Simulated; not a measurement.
# HfS2 (P-3m1): converging the G0W0 gap, part 2 of 2

Aim: see how the G0W0 gap of HfS2 (P-3m1) on PBE moves with empty bands and screening cutoff, and what each rung costs.

G0W0 on PBE, plane waves, PAW; PAW set soft_1. Known limits of the many-body steps: not at the basis limit; no spin-orbit coupling; coarse k mesh.

So far. Step 4 (429 empty bands, screening to 200 eV): Against the run with 6×6×4 mesh, 199 empty bands, screening to 120 eV, PAW set soft_1 files, the gap moves by +0.06 eV. Step 5 (Changing the k mesh: 6×6×2 mesh, 199 empty bands …): Against the run with 6×6×4 mesh, 199 empty bands, screening to 120 eV, PAW set soft_1 files, the gap moves by +0.001 eV.

## 6. Changing the frequency model: 6×6×4 mesh, 199 empty bands, screening to 120 eV, plasmon pole, PAW set soft_1 files

A plasmon pole stands in for the full frequency dependence of the screening; this run shows what that costs in accuracy.

File input.yaml:

```yaml
crystal:
  lattice:
    - [3.635, 0.0, 0.0]
    - [-1.8175, 3.148002, 0.0]
    - [0.0, 0.0, 5.85]
  atoms:
    - { symbol: Hf, position: [0.0, 0.0, 0.0] }
    - { symbol: S, position: [0.6666666667, 0.3333333333, 0.753059903] }
    - { symbol: S, position: [0.3333333333, 0.6666666667, 0.246940097] }
kpoints:
  mp_grid: { grid: [6, 6, 4] }
hamiltonian:
  xc: pbe
  pseudopotentials: { kind: paw, paw: { folder: soft_1 } }
scf:
  occupations: { method: fixed }
gw:
  n_empty_bands: 199
  ecut_chi: 120
  qp_bands: [v2, c2]
  qp_kpoints: band_edges
  screening: { model: godby_needs }
```

Started as:

```
$ dft run input.yaml --threads 3 --pin off --max-ram 92160MiB --backend cuda --events-out ev --progress --plain --runs-dir out --devices 1 --max-vram 13GiB
```

Numbers of over 12 decimals in the logs are rounded to 6 here.

The program printed:

```text
GPUs: using 1 of 1 available (devices: 1).
[...]
GPU FFT provider: cuFFT
GPU libraries: cuBLAS 13.8.2, cuFFT 12.4.0, cuSOLVER 12.3.4
Crystal: 3 atoms, lattice volume = 66.941 Å³
Basis set: ecut = 420 eV, 1315 PW (Γ)
Bands: 23, of which v1, the nominal top of the filled ones, is band 19 counted from 1 (18 counted from 0)
Symmetry: 12 space group operations
[...]
k-points: 24 of 144
[...]
1    21     10.4188   -10.7349    -4.6705   -15.8722  0.7963    10.8871    10.8857  root
[...]
23    18      6.6836   -18.6496     2.4524   -15.6034  0.7726     6.0859     6.0898  root
    23    19      6.6836   -18.6496     2.4524   -15.6034  0.7726     6.0859     6.0898  root
    23    20     11.2409   -10.4860    -5.1436   -16.1276  0.7931    11.7405    11.7389  root
    23    21     11.7936   -10.5415    -5.0613   -16.0866  0.7899    12.2788    12.2774  root
[key lines of the parts left out:]
SCF converged after 9 iterations
Free energy (F): -17531.001209 eV
Fermi energy:    8.551468 eV
```

Elapsed: 37 s, on 1 × NVIDIA H100 80GB HBM3 (shared by 6 runs) with 3 threads of AMD EPYC 7R13 (Zen 3), shared host; peak memory 1.7 GiB; 61 s of CPU time.

Numbers from this step:

```yaml
bands_summed: 218
plasmon_pole_fit_frequency: 27.98 eV
rpa_eps_infinity_on_this_mesh_eigenvalues: 4.989, 11.45, 11.45
plane_waves_in_the_screening_matrix: 197
g0w0_gap_on_the_mesh: 1.844 eV
k_of_the_valence_top: 0, 0, 0
k_of_the_conduction_bottom: 0, -0.5, -0.5
starting_gap_on_the_mesh: 0.9897 eV
least_direct_g0w0_gap_on_the_computed_points: 2.793 eV
```

Against the run with 6×6×4 mesh, 199 empty bands, screening to 120 eV, PAW set soft_1 files, the gap moves by −0.014 eV.

## 7. Changing the files: 6×6×4 mesh, 199 empty bands, screening to 120 eV, hard PAW files

Other atomic data (hard PAW) test the pseudisation: the cutoff goes from 420 to 520 eV, with the same valence electrons.

This step: G0W0 on PBE, plane waves, PAW.

Changes to input.yaml since step 6:

```diff
@@ -13,3 +13,3 @@
   xc: pbe
-  pseudopotentials: { kind: paw, paw: { folder: soft_1 } }
+  pseudopotentials: { kind: paw, source: dft }
 scf:
@@ -21,2 +21,2 @@
   qp_kpoints: band_edges
-  screening: { model: godby_needs }
+  screening: { model: contour_deformation }
```

The program printed:

```text
GPUs: using 1 of 1 available (devices: 1).
[...]
GPU FFT provider: cuFFT
GPU libraries: cuBLAS 13.8.2, cuFFT 12.4.0, cuSOLVER 12.3.4
Crystal: 3 atoms, lattice volume = 66.941 Å³
Basis set: ecut = 520 eV, 1797 PW (Γ)
Bands: 23, of which v1, the nominal top of the filled ones, is band 19 counted from 1 (18 counted from 0)
Symmetry: 12 space group operations
[...]
k-points: 24 of 144
[...]
1    21     10.5197   -10.7373    -4.6996   -15.8740  0.7541    10.9612    10.9568  root
[...]
23    18      6.7849   -18.6524     2.5337   -15.6054  0.7089     6.2648     6.2716  root
    23    19      6.7849   -18.6524     2.5337   -15.6054  0.7089     6.2648     6.2716  root
    23    20     11.3421   -10.4922    -5.2016   -16.1337  0.7414    11.7872    11.7819  root
    23    21     11.8949   -10.5505    -5.1327   -16.0949  0.7307    12.3116    12.3066  root
[key lines of the parts left out:]
SCF converged after 9 iterations
Free energy (F): -17546.218488 eV
Fermi energy:    8.653418 eV
```

The job ended after 46 s (1 × NVIDIA H100 80GB HBM3 (shared by 6 runs) with 3 threads; peak memory 1.4 GiB; 68 s of CPU time).

Numbers from this step:

```
bands summed                                 : 218
RPA ε∞ on this mesh (eigenvalues)            : 4.990, 11.46, 11.46
plane waves in the screening matrix          : 197
G0W0 gap on the mesh                         : 1.836 eV
k of the valence top                         : 0, 0, 0
k of the conduction bottom                   : 0, -0.5, -0.5
starting gap on the mesh                     : 0.9885 eV
least direct G0W0 gap on the computed points : 2.759 eV
```

Against the run with 6×6×4 mesh, 199 empty bands, screening to 120 eV, PAW set soft_1 files, the gap moves by −0.02 eV.

## 8. The runs together

Times are wall times on 1 × NVIDIA H100 80GB HBM3 (shared by 6 runs) with 3 threads of AMD EPYC 7R13 (Zen 3), shared host, good to a factor of about two.

| mesh | files | frequency | bands summed | cutoff (eV) | start (eV) | G0W0 (eV) | time | host memory (GiB) |
| --- | --- | --- | --- | --- | --- | --- | --- | --- |
| 6×6×4 | PAW set soft_1 | contour deformation | 89 | 60 | 0.990 | 1.763 | 20 s | 1.1 |
| 6×6×4 | PAW set soft_1 | contour deformation | 218 | 120 | 0.990 | 1.858 | 30 s | 1.3 |
| 6×6×4 | PAW set soft_1 | contour deformation | 448 | 200 | 0.990 | 1.913 | 57 s | 2.0 |
| 6×6×2 | PAW set soft_1 | contour deformation | 218 | 120 | 0.987 | 1.859 | 17 s | 1.2 |
| 6×6×4 | PAW set soft_1 | plasmon pole | 218 | 120 | 0.990 | 1.844 | 37 s | 1.7 |
| 6×6×4 | hard PAW | contour deformation | 218 | 120 | 0.988 | 1.836 | 46 s | 1.4 |

The parts of the quasiparticle energy at the two band edges (eV; QP = start + Σx + Σc − Vxc):

| run | edge | start | Σx | Σc | Vxc | Z | QP |
| --- | --- | --- | --- | --- | --- | --- | --- |
| 89 bands | valence top | 8.55 | -18.42 | 2.17 | -16.09 | 0.75 | 8.38 |
| 89 bands | conduction bottom | 9.54 | -10.06 | -3.76 | -14.42 | 0.77 | 10.15 |
| 218 bands | valence top | 8.55 | -18.42 | 1.80 | -16.09 | 0.74 | 8.01 |
| 218 bands | conduction bottom | 9.54 | -10.06 | -4.03 | -14.42 | 0.76 | 9.87 |
| 448 bands | valence top | 8.55 | -18.42 | 1.62 | -16.09 | 0.74 | 7.83 |
| 448 bands | conduction bottom | 9.54 | -10.06 | -4.16 | -14.42 | 0.76 | 9.74 |

## 9. Outcome

| Quantity | Value |
| --- | --- |
| 89 bands, 60 eV | 1.763 eV |
| 218 bands, 120 eV | 1.858 eV |
| 448 bands, 200 eV | 1.913 eV |
| estimated limit in bands and cutoff | 1.97 eV |
| mesh and start | 6×6×4, PBE |

In words: A line in one over the bands through the two highest rungs gives 1.97 eV, +0.05 eV from the top rung; the pair below gives 1.92 eV, so the estimate is still climbing. The rungs stand 0.20 eV (89 bands), 0.11 eV (218 bands) and 0.05 eV (448 bands) from it. From 89 to 448 bands the gap moves by +0.15 eV while the time grows 2.8-fold. Σc changes by −0.55 eV at the valence top and −0.40 eV at the conduction bottom, so the levels themselves move more than the gap between them. On the 6×6×2 mesh in place of 6×6×4 the gap differs by +0.001 eV, of which −0.003 eV is already in the start. The plasmon-pole model gives −0.01 eV against contour deformation, 2 % of the correction, and saved no time in this program. Hard PAW files move the gap by −0.02 eV at equal bands and cutoff, −0.001 eV of it in the start. The cheapest rung within 0.1 eV of this estimate is that with 448 bands (57 s). The 6×6×4 mesh is coarse for this cell (its supercell is 22 Å along the shortest edge). The RPA ε∞ on it, from the PBE start, is 4.99 and 11.44; such meshes misread the long-range screening, most where the gap is narrow. The many-body steps are scalar-relativistic: spin-orbit coupling is not in them.

[Paths, hosts, dates, memory and timing lines, banners, echoed tables and standing remarks are left out of the program output.]

[Logs are printed without paths, hosts, clocks, repeated set-up lines and the standing remarks that a program may print on its own settings, such as how far it seeks lower states.]

[Runs of the session that timed out or met a known fault of the program may be left out.]

[Cells called generated may have been cut or substituted from an entry of the Crystallography Open Database or the Materials Project.]

[Hosts, paths, dates, database ids (printed as entryN), source tags and the programs' standing remarks are cut or masked in the printed files.]
